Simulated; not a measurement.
## The complex V_O-H2 in SnO2 (P4_2/mnm) at charge 0

Aim: the structure, spin and electronic states of V_O-H2 in SnO2 (P4_2/mnm) with charge 0. The model is a cell of 72 host atoms with 1 O taken out and 2 H put in.

Program: an electronic-structure code. Level of theory: plane-wave PAW DFT, r2SCAN; relaxation and single points of a defect supercell. Results are calculated unless marked as measured.

### Step 1. The starting structure

The cell holds 73 atoms: 24 Sn, 47 O and 2 H. Its edges and angles: a = 9.516 Å, b = 9.516 Å, c = 9.602 Å, α = 90.0°, β = 90.0°, γ = 90.0°. It derives from SnO2 (space group P4_2/mnm). Nearest the centre at fractional (0.403, 0.597, 0.500): H72 at 0.36 Å, H73 at 0.37 Å, Sn25 at 2.06 Å, Sn67 at 2.07 Å, Sn61 at 2.07 Å, O44 at 2.61 Å, O64 at 2.92 Å, O70 at 2.92 Å.

The host's dielectric constants go in as inputs: (4.60, 4.60, 4.91) for the electrons alone, (13.48, 13.48, 10.42) with the ions, from a response run on this crystal (DFPT, PBEsol) at that run's own cell.

The cell's shortest repeat is 9.5 Å.

### Step 2. Geometry, r2SCAN

Random displacements of about 0.05 Å break the site symmetry at the start, so that the relaxation can reach a distorted minimum if there is one. Forces are taken at one point at (¼, ¼, ¼).

File q0.relax/input.yaml:

```yaml
crystal:
  lattice:
    - [9.51550307, 0.0, 0.0]
    - [0.0, 9.51550307, 0.0]
    - [0.0, 0.0, 9.60204439]
  atoms:
    - { symbol: Sn, position: [0.25, 0.25, 0.16666667] }
    - { symbol: Sn, position: [0.0, 0.0, 0.0] }
    - { symbol: O, position: [0.09702862, 0.40297138, 0.16666667] }
    - { symbol: O, position: [0.40297138, 0.09702862, 0.16666667] }
    - { symbol: O, position: [0.15297138, 0.15297138, 0.0] }
    - { symbol: O, position: [0.34702862, 0.34702862, 0.0] }
    - { symbol: Sn, position: [0.25, 0.25, 0.5] }
    - { symbol: Sn, position: [0.0, 0.0, 0.33333333] }
    - { symbol: O, position: [0.09702862, 0.40297138, 0.5] }
    - { symbol: O, position: [0.40297138, 0.09702862, 0.5] }
    - { symbol: O, position: [0.15297138, 0.15297138, 0.33333333] }
    - { symbol: O, position: [0.34702862, 0.34702862, 0.33333333] }
    - { symbol: Sn, position: [0.25, 0.25, 0.83333333] }
    - { symbol: Sn, position: [0.0, 0.0, 0.66666667] }
    - { symbol: O, position: [0.09702862, 0.40297138, 0.83333333] }
    - { symbol: O, position: [0.40297138, 0.09702862, 0.83333333] }
    - { symbol: O, position: [0.15297138, 0.15297138, 0.66666667] }
    - { symbol: O, position: [0.34702862, 0.34702862, 0.66666667] }
    - { symbol: Sn, position: [0.25, 0.75, 0.16666667] }
    - { symbol: Sn, position: [0.0, 0.5, 0.0] }
    - { symbol: O, position: [0.09702862, 0.90297138, 0.16666667] }
    - { symbol: O, position: [0.40297138, 0.59702862, 0.16666667] }
    - { symbol: O, position: [0.15297138, 0.65297138, 0.0] }
    - { symbol: O, position: [0.34702862, 0.84702862, 0.0] }
    - { symbol: Sn, position: [0.25, 0.75, 0.5] }
    - { symbol: Sn, position: [0.0, 0.5, 0.33333333] }
    - { symbol: O, position: [0.09702862, 0.90297138, 0.5] }
    - { symbol: O, position: [0.15297138, 0.65297138, 0.33333333] }
    - { symbol: O, position: [0.34702862, 0.84702862, 0.33333333] }
    - { symbol: Sn, position: [0.25, 0.75, 0.83333333] }
    - { symbol: Sn, position: [0.0, 0.5, 0.66666667] }
    - { symbol: O, position: [0.09702862, 0.90297138, 0.83333333] }
    - { symbol: O, position: [0.40297138, 0.59702862, 0.83333333] }
    - { symbol: O, position: [0.15297138, 0.65297138, 0.66666667] }
    - { symbol: O, position: [0.34702862, 0.84702862, 0.66666667] }
    - { symbol: Sn, position: [0.75, 0.25, 0.16666667] }
    - { symbol: Sn, position: [0.5, 0.0, 0.0] }
    - { symbol: O, position: [0.59702862, 0.40297138, 0.16666667] }
    - { symbol: O, position: [0.90297138, 0.09702862, 0.16666667] }
    - { symbol: O, position: [0.65297138, 0.15297138, 0.0] }
    - { symbol: O, position: [0.84702862, 0.34702862, 0.0] }
    - { symbol: Sn, position: [0.75, 0.25, 0.5] }
    - { symbol: Sn, position: [0.5, 0.0, 0.33333333] }
    - { symbol: O, position: [0.59702862, 0.40297138, 0.5] }
    - { symbol: O, position: [0.90297138, 0.09702862, 0.5] }
    - { symbol: O, position: [0.65297138, 0.15297138, 0.33333333] }
    - { symbol: O, position: [0.84702862, 0.34702862, 0.33333333] }
    - { symbol: Sn, position: [0.75, 0.25, 0.83333333] }
    - { symbol: Sn, position: [0.5, 0.0, 0.66666667] }
    - { symbol: O, position: [0.59702862, 0.40297138, 0.83333333] }
    - { symbol: O, position: [0.90297138, 0.09702862, 0.83333333] }
    - { symbol: O, position: [0.65297138, 0.15297138, 0.66666667] }
    - { symbol: O, position: [0.84702862, 0.34702862, 0.66666667] }
    - { symbol: Sn, position: [0.75, 0.75, 0.16666667] }
    - { symbol: Sn, position: [0.5, 0.5, 0.0] }
    - { symbol: O, position: [0.59702862, 0.90297138, 0.16666667] }
    - { symbol: O, position: [0.90297138, 0.59702862, 0.16666667] }
    - { symbol: O, position: [0.65297138, 0.65297138, 0.0] }
    - { symbol: O, position: [0.84702862, 0.84702862, 0.0] }
    - { symbol: Sn, position: [0.75, 0.75, 0.5] }
    - { symbol: Sn, position: [0.5, 0.5, 0.33333333] }
    - { symbol: O, position: [0.59702862, 0.90297138, 0.5] }
    - { symbol: O, position: [0.90297138, 0.59702862, 0.5] }
    - { symbol: O, position: [0.65297138, 0.65297138, 0.33333333] }
    - { symbol: O, position: [0.84702862, 0.84702862, 0.33333333] }
    - { symbol: Sn, position: [0.75, 0.75, 0.83333333] }
    - { symbol: Sn, position: [0.5, 0.5, 0.66666667] }
    - { symbol: O, position: [0.59702862, 0.90297138, 0.83333333] }
    - { symbol: O, position: [0.90297138, 0.59702862, 0.83333333] }
    - { symbol: O, position: [0.65297138, 0.65297138, 0.66666667] }
    - { symbol: O, position: [0.84702862, 0.84702862, 0.66666667] }
    - { symbol: H, position: [0.376141, 0.623859, 0.5] }
    - { symbol: H, position: [0.420295, 0.579705, 0.529735] }
  host:
    repeats: [2, 2, 3]
    atoms:
      - { symbol: Sn, position: [0.5, 0.5, 0.5] }
      - { symbol: Sn, position: [0.0, 0.0, 0.0] }
      - { symbol: O, position: [0.19405723, 0.80594277, 0.5] }
      - { symbol: O, position: [0.80594277, 0.19405723, 0.5] }
      - { symbol: O, position: [0.30594277, 0.30594277, 0.0] }
      - { symbol: O, position: [0.69405723, 0.69405723, 0.0] }
basis:
  ecutwfc: 500
  xc_grid: 2
hamiltonian:
  xc: r2scan
  pseudopotentials: { kind: paw, paw: { folder: soft_1 } }
kpoints:
  mp_grid: { grid: [1, 1, 1], shift: [0.25, 0.25, 0.25] }
scf:
  occupations: { method: fixed }
  max_iter: 60
output:
  forces: true
  charged_corrections:
    epsilon: [4.6, 4.6, 4.91]
    static_epsilon: [13.48, 13.48, 10.42]
    defect_position: [0.402971, 0.597029, 0.5]
relax:
  f_tol: 0.02
  max_steps: 80
  random_displacement: { amplitude: 0.05, seed: 8331 }
checkpoint:
  write: "../q0.relax.run"
  compress: false
  write_wavefunctions: true
  write_every: 100000
```

Command:

```
$ dft run input.yaml --threads 8 --pin off --max-ram 15073MiB --backend cpu --events-out ev --progress --plain --runs-dir out
```

Numbers of over 12 decimals in the logs are rounded to 6 here.

Output:

```text
[... repeated set-up lines and file paths are left out, and long positions are rounded to six places ...]
Engine: dft, aarch64-unknown-linux-gnu
Pseudopotentials: kind: paw
Pseudopotential: Sn, paw, valence charge 14, recommended cutoff 500 eV (meta_gga), soft_1/Sn.paw
Pseudopotential: O, paw, valence charge 6, recommended cutoff 500 eV (meta_gga), soft_1/O.paw
Pseudopotential: H, paw, valence charge 1, recommended cutoff 500 eV (meta_gga), soft_1/H.paw
Functional definition: r2SCAN
  parameter k0 = 0.174
  parameter k1 = 0.065
  parameter a1 = 4.9479
  exchange = r2scan_x(k0 = k0, k1 = k1, a1 = a1)
  correlation = r2scan_c
Crystal: 73 atoms, lattice volume = 869.415 Å³
Basis set: ecut = 500 eV, 22119 PW (Γ), exchange–correlation on 144×144×144 points (8 copies of the dense FFT grid, shifted against one another)
Bands: 383, of which v1, the nominal top of the filled ones, is band 310 counted from 1 (309 counted from 0)
Symmetry: 1 space group operations
k-points: 1
Non-local potential: Sn, projectors of the file, l = 0: 2, l = 1: 2, l = 2: 2, l = 3: 1
Non-local potential: O, projectors of the file, l = 0: 2, l = 1: 2, l = 2: 1
Non-local potential: H, projectors of the file, l = 0: 2, l = 1: 1
PAW form: soft (Blöchl's): semilocal exchange-correlation on the pseudo side does not see the compensation charge
PAW frozen core: Sn, regenerated for the run's functional (the file was generated under x = pbe(κ = 0.804, μ = 0.219515), c = pbe(β = 0.066725))
PAW frozen core: O, regenerated for the run's functional (the file was generated under x = pbe(κ = 0.804, μ = 0.219515), c = pbe(β = 0.066725))
PAW one-centre angular grid: Sn, 590 points (default); XC on 160 Gauss nodes
PAW one-centre angular grid: O, 302 points (default); XC on 160 Gauss nodes
PAW one-centre angular grid: H, 302 points (default); XC on 160 Gauss nodes
Initial density: superposition of atomic densities (chi_scale 0.1, normalization cell, long waves kept (reshape's long-wave potential 0.34 eV rms))
Initial wavefunctions: pseudopotential atomic-orbital guess
Functional: x = r2scan, c = r2scan; τ floored in thin density (d = 2e-4 eV/Å³)
SCF iter   1: F=—  HF=-171690.706157 eV  |F-HF|=—  |Δ(HF+E_count)|=         —  Δρ=8.47e-2  dr2=5.28e1  dr2_τ=6.00e0  ethr=3.10e-3  ⟨swp⟩=5.0  Hψ=1223  notcnv=0  defer=71
preconditioner: auto → Resta (q_TF=auto, 2.579 Å⁻¹)  ε∞=3.2  [insulator: Δε(μ)=1.336 eV  Ē_g=21.072 eV  n_scr=250 (ndim 8)  ℏωp=31.4 eV  f_vac=0.000  ε∞_Penn≈3.2]
SCF iter   2: F=—  HF=-171684.686264 eV  |F-HF|=—  |Δ(HF+E_count)|=    6.02e0  Δρ=4.18e-2  dr2=9.44e0  dr2_τ=7.34e-1  ethr=3.10e-3  ⟨swp⟩=3.0  Hψ=664  notcnv=0  defer=68
SCF iter   3: F=—  HF=-171685.781272 eV  |F-HF|=—  |Δ(HF+E_count)|=    1.10e0  Δρ=1.25e-2  dr2=1.38e0  dr2_τ=1.03e-1  ethr=1.52e-3  ⟨swp⟩=3.0  Hψ=617  notcnv=0  defer=71
SCF iter   4: F=—  HF=-171685.818044 eV  |F-HF|=—  |Δ(HF+E_count)|=   3.68e-2  Δρ=4.67e-3  dr2=1.94e-1  dr2_τ=1.37e-2  ethr=2.23e-4  ⟨swp⟩=2.0  Hψ=559  notcnv=0  defer=71
SCF iter   5: F=—  HF=-171685.832533 eV  |F-HF|=—  |Δ(HF+E_count)|=   1.45e-2  Δρ=1.96e-3  dr2=3.00e-2  dr2_τ=3.36e-3  ethr=3.12e-5  ⟨swp⟩=3.0  Hψ=513  notcnv=0  defer=71
SCF iter   6: F=—  HF=-171685.833477 eV  |F-HF|=—  |Δ(HF+E_count)|=   9.44e-4  Δρ=6.71e-4  dr2=3.40e-3  dr2_τ=3.56e-4  ethr=4.83e-6  ⟨swp⟩=2.0  Hψ=562  notcnv=0  defer=71
SCF iter   7: F=—  HF=-171685.835087 eV  |F-HF|=—  |Δ(HF+E_count)|=   1.61e-3  Δρ=2.01e-4  dr2=2.74e-4  dr2_τ=2.59e-5  ethr=5.48e-7  ⟨swp⟩=2.0  Hψ=464  notcnv=0  defer=71
SCF iter   8: F=—  HF=-171685.835164 eV  |F-HF|=—  |Δ(HF+E_count)|=   7.68e-5  Δρ=7.18e-5  dr2=4.61e-5  dr2_τ=4.19e-6  ethr=4.42e-8  ⟨swp⟩=2.0  Hψ=509  notcnv=0  defer=71
SCF iter   9: F=-171685.835161 eV  HF=-171685.835163 eV  |F-HF|=2.05e-6  |Δ(HF+E_count)|=   1.30e-6  Δρ=2.01e-5  dr2=4.87e-6  dr2_τ=2.56e-7  ethr=1.61e-9  ⟨swp⟩=5.0  Hψ=1188  notcnv=0
SCF 1 converged in 9 iterations: F = -171685.835161 eV  dr2 = 4.87e-6
  greatest PAW one-centre occupation: 0.995 electrons in one spin orbital (limit 2), on the Sn atom at site 42 (counted from 0), in its partial waves of l = 2
relax step   1: F+E_penalty+E_count = -171685.83516085 eV  Δ(F+E_penalty+E_count) = +0.000e0 eV  max|allowed force component| = 9.723e0 eV/Å  Δτ_max = 0.0000 Å  (9 SCF iters, dr2 threshold 1.00e-5 eV, accepted)
[... the SCF cycles and remarks between the steps are left out from here to the last step ...]
relax step   2: F+E_penalty+E_count = -171689.48664827 eV  Δ(F+E_penalty+E_count) = -3.651e0 eV  max|allowed force component| = 2.787e0 eV/Å  Δτ_max = 0.1947 Å  (7 SCF iters, dr2 threshold 1.00e-4 eV, accepted)
relax step   3: F+E_penalty+E_count = -171690.10917633 eV  Δ(F+E_penalty+E_count) = -6.225e-1 eV  max|allowed force component| = 1.745e0 eV/Å  Δτ_max = 0.2000 Å  (6 SCF iters, dr2 threshold 1.00e-4 eV, accepted)
relax step   4: F+E_penalty+E_count = -171690.29164752 eV  Δ(F+E_penalty+E_count) = -1.825e-1 eV  max|allowed force component| = 9.335e-1 eV/Å  Δτ_max = 0.1954 Å  (6 SCF iters, dr2 threshold 1.00e-4 eV, accepted)
relax step   5: F+E_penalty+E_count = -171690.46331889 eV  Δ(F+E_penalty+E_count) = -1.717e-1 eV  max|allowed force component| = 7.529e-1 eV/Å  Δτ_max = 0.2000 Å  (5 SCF iters, dr2 threshold 1.00e-4 eV, accepted)
relax step   6: F+E_penalty+E_count = -171690.62942457 eV  Δ(F+E_penalty+E_count) = -1.661e-1 eV  max|allowed force component| = 5.069e-1 eV/Å  Δτ_max = 0.1997 Å  (5 SCF iters, dr2 threshold 1.00e-4 eV, accepted)
relax step   7: F+E_penalty+E_count = -171690.69901943 eV  Δ(F+E_penalty+E_count) = -6.959e-2 eV  max|allowed force component| = 3.647e-1 eV/Å  Δτ_max = 0.2000 Å  (6 SCF iters, dr2 threshold 1.00e-4 eV, accepted)
relax step   8: F+E_penalty+E_count = -171690.77838009 eV  Δ(F+E_penalty+E_count) = -7.936e-2 eV  max|allowed force component| = 3.942e-1 eV/Å  Δτ_max = 0.1950 Å  (6 SCF iters, dr2 threshold 6.03e-5 eV, accepted)
relax step   9: F+E_penalty+E_count = -171690.87332627 eV  Δ(F+E_penalty+E_count) = -9.495e-2 eV  max|allowed force component| = 5.243e-1 eV/Å  Δτ_max = 0.2000 Å  (5 SCF iters, dr2 threshold 8.04e-5 eV, accepted)
relax step  10: F+E_penalty+E_count = -171691.06348392 eV  Δ(F+E_penalty+E_count) = -1.902e-1 eV  max|allowed force component| = 2.982e-1 eV/Å  Δτ_max = 0.2000 Å  (6 SCF iters, dr2 threshold 1.00e-4 eV, accepted)
relax step  11: F+E_penalty+E_count = -171691.15737686 eV  Δ(F+E_penalty+E_count) = -9.389e-2 eV  max|allowed force component| = 9.488e-2 eV/Å  Δτ_max = 0.1614 Å  (7 SCF iters, dr2 threshold 2.88e-5 eV, accepted)
relax step  12: F+E_penalty+E_count = -171691.15773832 eV  Δ(F+E_penalty+E_count) = -3.615e-4 eV  max|allowed force component| = 1.411e-1 eV/Å  Δτ_max = 0.0492 Å  (6 SCF iters, dr2 threshold 9.12e-7 eV, accepted)
relax step  13: F+E_penalty+E_count = -171691.15927222 eV  Δ(F+E_penalty+E_count) = -1.534e-3 eV  max|allowed force component| = 8.621e-2 eV/Å  Δτ_max = 0.1278 Å  (7 SCF iters, dr2 threshold 2.02e-6 eV, accepted)
relax step  14: F+E_penalty+E_count = -171691.15834395 eV  Δ(F+E_penalty+E_count) = +9.283e-4 eV  max|allowed force component| = 7.961e-2 eV/Å  Δτ_max = 0.0784 Å  (6 SCF iters, dr2 threshold 2.78e-6 eV, rejected (line search))
SCF iter   1: F=—  HF=-171691.159216 eV  |F-HF|=—  |Δ(HF+E_count)|=         —  Δρ=1.64e-3  dr2=1.35e-2  dr2_τ=4.41e-2  ethr=2.14e-5  ⟨swp⟩=5.0  Hψ=734  notcnv=0  defer=71
SCF iter   2: F=—  HF=-171691.160923 eV  |F-HF|=—  |Δ(HF+E_count)|=   1.71e-3  Δρ=8.92e-4  dr2=4.21e-3  dr2_τ=1.02e-4  ethr=2.17e-6  ⟨swp⟩=3.0  Hψ=693  notcnv=0  defer=71
SCF iter   3: F=—  HF=-171691.160729 eV  |F-HF|=—  |Δ(HF+E_count)|=   1.95e-4  Δρ=2.20e-4  dr2=3.24e-4  dr2_τ=4.68e-5  ethr=6.79e-7  ⟨swp⟩=2.0  Hψ=594  notcnv=0  defer=71
SCF iter   4: F=—  HF=-171691.160725 eV  |F-HF|=—  |Δ(HF+E_count)|=   3.82e-6  Δρ=8.60e-5  dr2=4.52e-5  dr2_τ=6.33e-6  ethr=5.23e-8  ⟨swp⟩=2.0  Hψ=505  notcnv=0  defer=67
SCF iter   5: F=—  HF=-171691.161821 eV  |F-HF|=—  |Δ(HF+E_count)|=   1.10e-3  Δρ=2.49e-5  dr2=3.64e-6  dr2_τ=3.61e-7  ethr=7.28e-9  ⟨swp⟩=2.0  Hψ=500  notcnv=0  defer=67
SCF iter   6: F=—  HF=-171691.161824 eV  |F-HF|=—  |Δ(HF+E_count)|=   3.08e-6  Δρ=1.26e-5  dr2=1.04e-6  dr2_τ=1.08e-7  ethr=5.86e-10  ⟨swp⟩=2.0  Hψ=592  notcnv=0  defer=67
SCF iter   7: F=-171691.161824 eV  HF=-171691.161824 eV  |F-HF|=2.82e-8  |Δ(HF+E_count)|=   1.01e-7  Δρ=3.82e-6  dr2=9.98e-8  dr2_τ=1.02e-8  ethr=1.61e-11  ⟨swp⟩=3.0  Hψ=1392  notcnv=0
SCF 15 converged in 7 iterations: F = -171691.161824 eV  dr2 = 9.98e-8
relax step  15: F+E_penalty+E_count = -171691.16182414 eV  Δ(F+E_penalty+E_count) = -2.552e-3 eV  max|allowed force component| = 9.029e-3 eV/Å  Δτ_max = 0.0345 Å  (7 SCF iters, accepted)
NSCF: frozen V_eff on 1 k-points
the band table was solved once a step of the walk had ended and its energy, with any forces and stress, was formed, with the checks that follow a solve (1650 applications of the Hamiltonian). They found nothing against the state; [...]
iter 1 solved again at ethr=1.62e-11 eV; its pass at ethr=3.10e-3 eV (dr2=1.00e-7 eV) is discarded
SCF iter   1: F=—  HF=-171691.161824 eV  |F-HF|=—  |Δ(HF+E_count)|=         —  Δρ=3.83e-6  dr2=1.00e-7  dr2_τ=1.03e-8  ethr=1.62e-11  ⟨swp⟩=1.0  Hψ=1065  notcnv=0
SCF iter   2: F=-171691.161824 eV  HF=-171691.161824 eV  |F-HF|=2.36e-8  |Δ(HF+E_count)|=   3.42e-8  Δρ=1.98e-6  dr2=2.80e-8  dr2_τ=2.13e-9  ethr=1.61e-11  ⟨swp⟩=2.0  Hψ=1172  notcnv=0
SCF 16 converged in 2 iterations: F = -171691.161824 eV  dr2 = 2.80e-8
NSCF: frozen V_eff on 1 k-points
the band table was solved once a step of the walk had ended and its energy, with any forces and stress, was formed, with the checks that follow a solve (1222 applications of the Hamiltonian). They found nothing against the state; [...]
SCF converged after 2 iterations
Free energy (F): -171691.161824 eV
Harris-Foulkes:  -171691.161824 eV  (|F-HF|=2.36e-8)
Internal energy: -171691.161824 eV  (E = F + TS)
E sigma→0 (E₀):  -171691.161824 eV
Fermi energy:    9.603925 eV
--- Per-component energies (eV) ---
  E_band       = -1957.266817
  E_kinetic    = 12119.874028
  E_local      = -38349.098584  (includes V_loc(G=0)·N_el)
  E_nonlocal   = 5925.632142
  E_hartree    = 17530.184885
  E_xc         = -6104.050376
  E_vxc        = -6836.520615  (∫ρ·V_xc dr)
  E_paw        = -113358.343459  (= ΣΔE_a)
  E_vpaw       = -10305.503989  (= ΣTr[D̂ρ^β])
  E_aug_tail   = 0.014442  (compensation charges beyond the density's cutoff)
  E_vtau       = 427.964843  (kinetic-family band-sum trace: ∫τ·v_τ [+ j·A + Jᵃ·Aᵃ] dr)
  E_ewald      = -49471.521377
  E_core_change = 16.146476  (= ΣΔE_core)
  E_smearing   = -0.000000  (= −TS)
  E_closure    = 0.000000  (closes the sum)
  Σ components = -171691.161824   (vs F -171691.161824, Δ=0.00e0)
--- Forces (eV/Å), atoms counted from 1 ---
  atom   1  Sn     0.00051531     0.00166762     0.00125287
  atom   2  Sn     0.00007709     0.00046127    -0.00019229
  [... 22 atoms left out ...]
  atom  25  Sn    -0.00587644     0.00697398    -0.00112116
  [... 8 atoms left out ...]
  atom  34  O     -0.00604360    -0.00202425     0.00103239
  atom  35  O     -0.00004359     0.00039040     0.00458041
  [... 8 atoms left out ...]
  atom  44  O      0.00179973    -0.00217860    -0.00015640
  [... 16 atoms left out ...]
  atom  61  Sn     0.00413955    -0.00305450     0.00474121
  [... 2 atoms left out ...]
  atom  64  O      0.00080155     0.00072063     0.00095877
  [... 2 atoms left out ...]
  atom  67  Sn     0.00304231    -0.00354534    -0.00255944
  [... 2 atoms left out ...]
  atom  70  O     -0.00095175    -0.00225897     0.00232114
  [... 1 atom left out ...]
  atom  72  H      0.00767684     0.00106868     0.00272086
  atom  73  H     -0.00214466    -0.00907979    -0.00157789
  max |Σ_I F_I| component: 1.66e-3 eV/Å
--- Band table (eV) ---
  k-point 0: bands = ["-12.7909", "-12.7677", "-12.7379", "-12.7146", [... 375 left out ...] "20.8158", "20.8505", "20.9759", "21.0250"]
--- Relaxed structure (15 steps of the walk, 14 accepted, 0 SCFs on fresh bases) ---
  F+E_penalty+E_count = -171691.16182414 eV   max|allowed force component| = 9.029e-3 eV/Å
  atoms:
    - { symbol: Sn, position: [0.249915, 0.246438, 0.166313] }
    - { symbol: Sn, position: [0.001869, -0.002465, 0.000278] }
    [... 22 atoms left out ...]
    - { symbol: Sn, position: [0.245137, 0.754266, 0.500281] }
    [... 8 atoms left out ...]
    - { symbol: O, position: [0.153591, 0.652231, 0.665244] }
    - { symbol: O, position: [0.343897, 0.849816, 0.666296] }
    [... 8 atoms left out ...]
    - { symbol: O, position: [0.592632, 0.406764, 0.500279] }
    [... 16 atoms left out ...]
    - { symbol: Sn, position: [0.499726, 0.497804, 0.326799] }
    [... 2 atoms left out ...]
    - { symbol: O, position: [0.655661, 0.651304, 0.334196] }
    [... 2 atoms left out ...]
    - { symbol: Sn, position: [0.501601, 0.499692, 0.673746] }
    [... 2 atoms left out ...]
    - { symbol: O, position: [0.661041, 0.649962, 0.668853] }
    [... 1 atom left out ...]
    - { symbol: H, position: [0.379198, 0.599135, 0.411935] }
    - { symbol: H, position: [0.400389, 0.620317, 0.588591] }
```

It took 3.2 min on 8 threads of Arm Neoverse V2, shared host; peak memory 2.8 GiB; 24 min of CPU time.

[end of part 1 of 2]

[Logs are printed without paths, hosts, clocks, repeated set-up lines and the standing remarks that a program may print on its own settings, such as how far it seeks lower states.]

[Hosts, paths, dates, database ids (printed as entryN), source tags and the programs' standing remarks are cut or masked in the printed files.]

[A defect's name tells the site on which it was built; relaxed atoms can leave that site.]

[For some hosts the program warned that the k-mesh of the response run may be too coarse for force constants and the static dielectric constant; such warnings are not shown here.]
